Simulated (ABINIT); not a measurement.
# KBr (Pm-3m): G0W0 in ABINIT against the screening cutoff in the self-energy, part 2 of 2

How does the gap of KBr (Pm-3m) converge in the screening cutoff in the self-energy?

ABINIT 10.8.3; LDA and many-body steps on it, plane waves. Known limits of the many-body steps: not at the basis limit; no spin-orbit coupling; coarse k mesh.

So far. Step 2 (Screening, 2×2×2 mesh, 115 bands, screening to 176.9 eV): Local fields lower ε∞ by 15 %. On a Γ-centred mesh this coarse the value itself is usually too large, while a short band sum pulls it down. Step 5 (2.3 Ha): The gap on the mesh goes from 3.47 eV to 5.76 eV, a correction of +2.29 eV.

## (6) 3.2 Ha

Level of this step: G0W0 on LDA, plane waves, norm-conserving pseudopotentials (ABINIT).

run.abi reads:

```
acell 3*1.0 Angstrom
rprim 
  4.043499000000 0.000000000000 0.000000000000
  0.000000000000 4.043499000000 0.000000000000
  0.000000000000 0.000000000000 4.043499000000
ntypat 2
znucl 19 35
natom 2
typat 1 2
xred 
  0.000000000000 0.000000000000 0.000000000000
  0.500000000000 0.500000000000 0.500000000000
pp_dirpath "pseudos"
pseudos "K.upf, Br.upf"
ecut 32
ngkpt 2 2 2
nshiftk 1
shiftk 0 0 0
kptopt 1
chksymbreak 0
istwfk *1
occopt 1
irdwfk 1
optdriver 4
nband 115
gwcalctyp 0
ecutsigx 32
symsigma 1
nkptgw 2
kptgw 
  0.5000000000 0.5000000000 0.0000000000
  0.0000000000 0.0000000000 0.0000000000
bdgw 
  6 10
  6 11
ecuteps 3.2
irdscr 1
ppmodel 1
indata_prefix "in"
outdata_prefix "out"
tmpdata_prefix "tmp"
```

On the command line:

```bash
OMP_NUM_THREADS=1 mpirun -n 4 abinit run.abi > log
```

The log of the run:

```text
.Version 10.8.3 of ABINIT. v10.8.2 released Aug 2026.

 Symmetries : space group Pm -3 m (#221); Bravais cP (primitive cubic)
[... echo of the input left out ...]
== DATASET  1 ==================================================================
-   mpi_nproc: 4, omp_nthreads: 1 (-1 if OMP is not activated)

--- !DatasetInfo
iteration_state: {dtset: 1, }
dimensions: {natom: 2, nkpt: 4, mband: 115, nsppol: 1, nspinor: 1, nspden: 1, mpw: 3900, }
cutoff_energies: {ecut:  32.0, pawecutdg:  -1.0, }
[...]
Band     E0 <VxcDFT>   SigX SigC(E0)      Z dSigC/dE  Sig(E)    E-E0       E
[...]
10   6.528  -8.328  -3.363  -3.314   0.843  -0.186  -6.936   1.393   7.920
       11   6.528  -8.328  -3.363  -3.314   0.843  -0.186  -6.936   1.393   7.920

== END DATASET(S) ==============================================================
================================================================================

 -outvars: echo values of variables after computation  --------
           etotal      0.0000000000E+00
            nband         115
             nkpt           4
          spgroup         221
 [... the other variables as echoed above ...]

 Calculation completed.
```

Elapsed: 3.2 s, on 4 MPI ranks of Arm Neoverse V2, shared host; peak memory 0.49 GiB.

This step gave:

```yaml
g0w0_gap_on_the_points_computed: 5.831 eV
starting_gap_on_the_mesh: 3.473 eV
k_of_the_valence_top: 0.5, 0.5, 0
k_of_the_conduction_bottom: 0, 0, 0
least_direct_g0w0_gap_on_the_computed_points: 6.117 eV
```

Against the run before, the gap moves by +0.071 eV.

## (7) 4.9 Ha

run.abi, as its differences from that of step 6:

```diff
@@ -35,3 +35,3 @@
   6 11
-ecuteps 3.2
+ecuteps 4.9
 irdscr 1
```

The log of the run:

```text
.Version 10.8.3 of ABINIT. v10.8.2 released Aug 2026.

 Symmetries : space group Pm -3 m (#221); Bravais cP (primitive cubic)
[... echo of the input left out ...]
== DATASET  1 ==================================================================
-   mpi_nproc: 4, omp_nthreads: 1 (-1 if OMP is not activated)

--- !DatasetInfo
iteration_state: {dtset: 1, }
dimensions: {natom: 2, nkpt: 4, mband: 115, nsppol: 1, nspinor: 1, nspden: 1, mpw: 3900, }
cutoff_energies: {ecut:  32.0, pawecutdg:  -1.0, }
[...]
Band     E0 <VxcDFT>   SigX SigC(E0)      Z dSigC/dE  Sig(E)    E-E0       E
[...]
10   6.528  -8.328  -3.363  -3.300   0.842  -0.187  -6.926   1.403   7.930
       11   6.528  -8.328  -3.363  -3.300   0.842  -0.187  -6.926   1.403   7.930

== END DATASET(S) ==============================================================
================================================================================

 -outvars: echo values of variables after computation  --------
           etotal      0.0000000000E+00
            nband         115
             nkpt           4
          spgroup         221
 [... the other variables as echoed above ...]

 Calculation completed.
```

The job ended after 6 s (4 MPI ranks; peak memory 0.52 GiB).

Numbers from this step:

```
G0W0 gap on the points computed              : 5.904 eV
starting gap on the mesh                     : 3.473 eV
k of the valence top                         : 0.5, 0.5, 0
k of the conduction bottom                   : 0, 0, 0
least direct G0W0 gap on the computed points : 6.188 eV
```

Against the run before, the gap moves by +0.073 eV.

## (8) 6.5 Ha

run.abi, as its differences from that of step 7:

```diff
@@ -35,3 +35,3 @@
   6 11
-ecuteps 4.9
+ecuteps 6.5
 irdscr 1
```

The log of the run:

```text
.Version 10.8.3 of ABINIT. v10.8.2 released Aug 2026.

 Symmetries : space group Pm -3 m (#221); Bravais cP (primitive cubic)
[... echo of the input left out ...]
== DATASET  1 ==================================================================
-   mpi_nproc: 4, omp_nthreads: 1 (-1 if OMP is not activated)

--- !DatasetInfo
iteration_state: {dtset: 1, }
dimensions: {natom: 2, nkpt: 4, mband: 115, nsppol: 1, nspinor: 1, nspden: 1, mpw: 3900, }
cutoff_energies: {ecut:  32.0, pawecutdg:  -1.0, }
[...]
Band     E0 <VxcDFT>   SigX SigC(E0)      Z dSigC/dE  Sig(E)    E-E0       E
[...]
10   6.528  -8.328  -3.363  -3.299   0.842  -0.187  -6.925   1.403   7.931
       11   6.528  -8.328  -3.363  -3.299   0.842  -0.187  -6.925   1.403   7.931

== END DATASET(S) ==============================================================
================================================================================

 -outvars: echo values of variables after computation  --------
           etotal      0.0000000000E+00
            nband         115
             nkpt           4
          spgroup         221
 [... the other variables as echoed above ...]

 Calculation completed.
```

It took 10 s on 4 MPI ranks; peak memory 0.72 GiB.

This step gave:

* G0W0 gap on the points computed: 5.911 eV
* starting gap on the mesh: 3.473 eV
* k of the valence top: 0.5, 0.5, 0
* k of the conduction bottom: 0, 0, 0
* least direct G0W0 gap on the computed points: 6.195 eV

Against the run before, the gap moves by +0.007 eV.

## (9) Side by side

Times are wall times on 4 MPI ranks of Arm Neoverse V2, shared host, good to a factor of about two. A run's time includes the screening step that it read.

```csv
run,mesh,bands,screening cutoff (eV),DFT gap (eV),gap on the mesh (eV),direct (eV),ε∞ used,time
0.7 Ha,2×2×2,115,19,3.473,5.753,6.056,3.77,7.5 s
1.3 Ha,2×2×2,115,35.4,3.473,5.639,5.946,3.77,7.5 s
2.3 Ha,2×2×2,115,62.6,3.473,5.760,6.050,3.77,7.7 s
3.2 Ha,2×2×2,115,87.1,3.473,5.831,6.117,3.77,8.2 s
4.9 Ha,2×2×2,115,133.3,3.473,5.904,6.188,3.77,11 s
6.5 Ha,2×2×2,115,176.9,3.473,5.911,6.195,3.77,15 s
```

## (10) Summary of results

```yaml
0p7_ha: 5.753 eV
1p3_ha: 5.639 eV
2p3_ha: 5.760 eV
3p2_ha: 5.831 eV
4p9_ha: 5.904 eV
6p5_ha: 5.911 eV
known_limits: not at the basis limit; no spin-orbit coupling; coarse k mesh
```

The setting moved: screening cutoff in the self-energy. From 0.7 Ha to 6.5 Ha the gap moves by +0.16 eV, for 2.1 times the time, not steadily: it passes through 5.64 eV. It holds to 0.03 eV from 4.9 Ha on. Bands and screening cutoff are coupled, so a series along one setting does not show full convergence. Bands and cutoff are finite, so the gap is not at the basis limit. The miss can reach some tenths of an eV and take either sign; the mesh is an error of its own. In the G0W0 runs levels were corrected at 2 k points alone, so a gap called «on the mesh» is the least over those, and an edge elsewhere would be missed. The 2×2×2 mesh is coarse for this cell, which bears on the long-range parts of exchange and screening. The many-body steps are scalar-relativistic: spin-orbit coupling is not in them.

[Paths, hosts, dates, memory and timing lines, banners, echoed tables and standing remarks are left out of the program output.]

[Logs are printed without paths, hosts, clocks, repeated set-up lines and the standing remarks that a program may print on its own settings, such as how far it seeks lower states.]

[Runs of the session that timed out or met a known fault of the program may be left out.]

[Hosts, paths, dates, database ids (printed as entryN), source tags and the programs' standing remarks are cut or masked in the printed files.]

[G0W0 gaps are taken among the corrected bands and points alone; a level outside them can change the order at an edge.]

[Where the unnamed code stands beside ABINIT at settings called matched, ABINIT's density can come from a denser mesh and the files from another edition; pairs whose starting gaps differed by over 0.03 eV were left out, so agreement reads better than it is.]
